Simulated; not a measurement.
# MoSe2 (model structure): what the settings do to the optical spectrum, part 2 of 2

How far do the settings move the optical read-outs of MoSe2 (model structure)? The structure is a model built here, which may or may not match a known phase.

DFT, PBE, plane-wave PAW, default files, scalar-relativistic, independent-particle optical response without local fields.

So far. Step 4 (Uniaxial strain, x +2.0 %): The strongest peak goes from 5.09 to 5.00 eV, at 1.8 times the base run's time. Step 5 (Open boundary along the normal): The strongest peak stays at 5.09 eV, at 1.4 times the base run's time.

## Step 7: Spin-orbit coupling

Spin-orbit coupling splits p, d and f bands, most on heavy atoms, and doubles the states to solve for.

This step: DFT, PBE, plane-wave PAW, default files, with spin-orbit coupling, independent-particle optical response without local fields.

File input.yaml:

```yaml
crystal:
  lattice:
    - [3.28836834, 0.0, 0.0]
    - [1.64418417, 2.8478105194, 0.0]
    - [0.0, 0.0, 18.43]
  atoms:
    - { symbol: Mo, position: [0.3333333333, 0.3333333333, 0.5] }
    - { symbol: Se, position: [0.0, 0.0, 0.4068212833] }
    - { symbol: Se, position: [0.6666666667, 0.6666666667, 0.5931787167] }
kpoints:
  mp_grid: { grid: [12, 12, 1] }
scf:
  occupations: { method: fermi_dirac, width: 0.05 }
hamiltonian:
  xc: pbe
  pseudopotentials: { kind: paw_fr }
magnetization:
  noncollinear: true
  spin_orbit: true
output:
  optics:
    e_range: [0, 10]
    de: 0.05
    sigma: 0.1
    drude_damping: 0.03
    nscf_kmesh: { grid: [24, 24, 1] }
    bands: { spectra_wanted_up_to: 10 }
```

The run is started by

```bash
dft run input.yaml --threads 4 --pin off --max-ram 8192MiB --backend cpu --events-out ev --progress --plain --runs-dir out
```

Numbers of over 12 decimals in the logs are rounded to 6 here.

What it wrote:

```text
[...]
Crystal: 3 atoms, lattice volume = 172.590 Å³
Basis set: ecut = 420 eV, 3445 PW (Γ)
Bands: 56, of which v1, the nominal top of the filled ones, is band 46 counted from 1 (45 counted from 0)
[...]
k-points: 19 of 144
[...]
SCF 1 converged in 11 iterations: F = -15897.023416 eV  dr2 = 4.04e-13
[...]
SCF converged after 11 iterations
Magnetization: |M| = 0.0000 μB,  M = (+0.0000, +0.0000, +0.0000) μB
[...]
Free energy (F): -15897.023416 eV
[...]
Fermi energy:    1.553254 eV
[...]
(head of the table of spectra)
# intraband_term = drude
# n_periodic_directions = 2
[...]
# eps1_interband_at_0_completed(xx yy zz) = 73.939377 73.939377 4.296529
# k_sum = mesh_cells
# eps2_relative_error = 0.0009
# drude_weight_relative_error = 0.0104
# eps1_interband_at_0_relative_error = 0.0037
# f_sum_interband_n_eff(xx yy zz) = 20.573899 20.573899 21.120606
# f_sum_interband_n_eff_momentum_only(xx yy zz) = 18.809107 18.809107 19.190374
# fermi_ev = 1.570543
# fermi_mp_grid = 24 24 1
# fermi_mp_shift = 0 0 0
# occupation_method = fermi_dirac
# smearing_width_ev = 5e-2
# drude_damping_ev = 3e-2
[...]
# drude_plasma_energy_ev(xx yy zz) = 1.683990 1.683990 0.000000
# f_sum_intraband_n_eff(xx yy zz) = 0.354961 0.354961 0.000000
# f_sum_n_eff(xx yy zz) = 20.928860 20.928860 21.120606 of n_electrons = 46.000000
```

The job ended after 5.1 min (4 threads of Intel Xeon Platinum 8488C (Sapphire Rapids), shared host; peak memory 3.4 GiB).

Read-outs, printed or worked out from the files:

```
strongest absorbance peak : 5.080 eV
peak absorbance           : 18.60 %
bands summed              : 100
spectra valid up to       : 14.11 eV
electrons in the f-sum    : 20.93
```

The absorbance of the free sheet has structure finer than the step of the table below, so its rows give means over 0.25 eV, whole bins alone (the curve runs from 0.3 to 10 eV). Peaks (eV: height): base run 1.400: 15.3, 1.750: 16.5, 3.650: 14.0, 4.150: 18.1, 5.100: 18.9, 6.700: 15.2, 8.750: 13.0; spin-orbit coupling 1.750: 15.2, 3.700: 14.1, 4.200: 17.7, 5.100: 18.5, 6.650: 15.1, 7.400: 8.12, 8.750: 13.0.

The runs together. Absorbance of the free sheet against photon energy; means over each step:

```
photon energy (eV)  base run (%)  spin-orbit coupling (%)
              0.50          3.64                     4.29
              0.75          3.75                     3.94
              1.00          4.52                     5.53
              1.25          10.3                     10.1
              1.50          14.1                     13.9
              1.75          15.4                     14.6
              2.00          12.8                     13.3
              2.25          8.80                     8.86
              2.50          4.95                     5.13
              2.75          6.47                     6.23
              3.00          9.11                     8.80
              3.25          10.1                     10.2
              3.50          11.1                     10.9
              3.75          12.4                     12.8
              4.00          13.9                     14.0
              4.25          17.1                     16.9
              4.50          12.8                     12.6
              4.75          12.9                     12.8
              5.00          16.7                     16.8
              5.25          15.3                     14.7
              5.50          12.7                     13.0
              5.75          10.6                     10.7
              6.00          8.94                     9.09
              6.25          8.85                     8.66
              6.50          9.14                     9.69
              6.75          12.8                     12.7
              7.00          6.94                     6.96
              7.25          6.55                     6.48
              7.50          6.84                     6.94
              7.75          4.72                     4.83
              8.00          5.55                     5.65
              8.25          10.2                     10.0
              8.50          11.0                     11.0
              8.75          12.6                     12.6
              9.00          11.5                     11.7
              9.25          11.8                     11.7
              9.50          10.4                     10.4
              9.75          13.0                     13.1
```

The strongest peak goes from 5.09 to 5.08 eV, at 8.8 times the base run's time.

## Step 8: Functional LDA

Another local or semilocal functional on the same cell shows how much of the result is the choice of functional.

This step: DFT, LDA, plane-wave PAW, default files, scalar-relativistic, independent-particle optical response without local fields.

input.yaml: that of step 7 with these lines changed.

```diff
@@ -14,7 +14,4 @@
 hamiltonian:
-  xc: pbe
-  pseudopotentials: { kind: paw_fr }
-magnetization:
-  noncollinear: true
-  spin_orbit: true
+  xc: lda
+  pseudopotentials: { kind: paw }
 output:
```

What it wrote:

```text
[...]
Crystal: 3 atoms, lattice volume = 172.590 Å³
Basis set: ecut = 420 eV, 3445 PW (Γ)
Bands: 28, of which v1, the nominal top of the filled ones, is band 23 counted from 1 (22 counted from 0)
[...]
k-points: 19 of 144
[...]
SCF 1 converged in 9 iterations: F = -15610.650868 eV  dr2 = 2.31e-12
[...]
SCF converged after 9 iterations
Free energy (F): -15610.650868 eV
[...]
Fermi energy:    1.261276 eV
[...]
(head of the table of spectra)
# intraband_term = drude
# n_periodic_directions = 2
[...]
# eps1_interband_at_0_completed(xx yy zz) = 79.170924 79.170924 4.331138
# k_sum = mesh_cells
# eps2_relative_error = 0.0010
# drude_weight_relative_error = 0.0065
# eps1_interband_at_0_relative_error = 0.0037
# f_sum_interband_n_eff(xx yy zz) = 20.505731 20.505731 21.138217
# f_sum_interband_n_eff_momentum_only(xx yy zz) = 18.765466 18.765466 19.230707
# fermi_ev = 1.277976
# fermi_mp_grid = 24 24 1
# fermi_mp_shift = 0 0 0
# occupation_method = fermi_dirac
# smearing_width_ev = 5e-2
# drude_damping_ev = 3e-2
[...]
# drude_plasma_energy_ev(xx yy zz) = 1.873306 1.873306 0.000000
# f_sum_intraband_n_eff(xx yy zz) = 0.439258 0.439258 0.000000
# f_sum_n_eff(xx yy zz) = 20.944990 20.944990 21.138217 of n_electrons = 46.000000
```

It took 29 s on 4 threads; peak memory 1.7 GiB.

This step gave:

* strongest absorbance peak: 5.046 eV
* bands summed: 50
* spectra valid up to: 14.28 eV
* program's estimate of the k-sum error in Im epsilon: 0.1 %
* electrons in the f-sum: 20.94

The absorbance of the free sheet has structure finer than the step of the table below, so its rows give means over 0.5 eV, whole bins alone (the curve runs from 0.3 to 10 eV). Peaks (eV: height): base run 1.40: 15.3, 1.75: 16.5, 3.65: 14.0, 4.15: 18.1, 5.10: 18.9, 6.70: 15.2, 8.75: 13.0; functional LDA 1.40: 15.8, 1.75: 16.5, 3.65: 14.2, 4.10: 18.3, 5.05: 18.6, 6.60: 14.8, 8.75: 13.4.

The runs together. The absorbance of the free sheet by photon energy; means over each step:

```
photon energy (eV)  base run (%)  functional LDA (%)
               1.0          5.07                5.10
               1.5          14.2                14.4
               2.0          12.8                12.9
               2.5          5.67                5.76
               3.0          8.96                9.32
               3.5          11.5                11.9
               4.0          14.2                14.8
               4.5          13.6                13.4
               5.0          15.9                15.9
               5.5          12.6                12.2
               6.0          9.07                9.21
               6.5          10.5                11.3
               7.0          7.65                7.23
               7.5          6.52                6.28
               8.0          6.30                7.03
               8.5          11.3                11.5
               9.0          11.9                11.9
               9.5          11.1                11.0
```

The strongest peak goes from 5.09 to 5.05 eV, at about the same cost.

## Step 9: The ladder

Missteps, static runs and runs along another axis are left out of this table.

Times are for 4 threads of Intel Xeon Platinum 8488C (Sapphire Rapids), shared host. Results by setting:

```
no.                             run  strongest absorbance peak (eV)     time  memory (GiB)
  1                        spectrum                           5.092     34 s           1.7
  2       uniaxial strain, x +2.0 %                           4.997     62 s           2.6
  3  open boundary along the normal                           5.092     49 s           2.4
  4             spin-orbit coupling                           5.080  5.1 min           3.4
  5                  functional LDA                           5.046     29 s           1.7
```

## Step 10: Results

```
strongest absorbance peak : 5.09 eV
peak absorbance           : 18.9 %
```

In the base run the highest peak of the absorbance, the carriers’ rise at the lowest energies apart, is 18.9 % of normally incident light, at 5.09 eV (E ∥ x, up to 10 eV). The carriers' damping of 0.03 eV is typed, not computed; it shapes the response at the lowest energies. The run has no spin polarisation; magnetic order or correlation, untested here, could change the spectrum. In the base run the cell is 18.4 Å high, and the in-plane polarisability is (ε − 1) times that height over 4π; a run in another cell uses its own height. The Fermi-Dirac width of 0.05 eV acts as an electron temperature of 580 K in the carriers' term.

[Logs are printed without paths, hosts, clocks, repeated set-up lines and the standing remarks that a program may print on its own settings, such as how far it seeks lower states.]

[Hosts, paths, dates, database ids (printed as entryN), source tags and the programs' standing remarks are cut or masked in the printed files.]
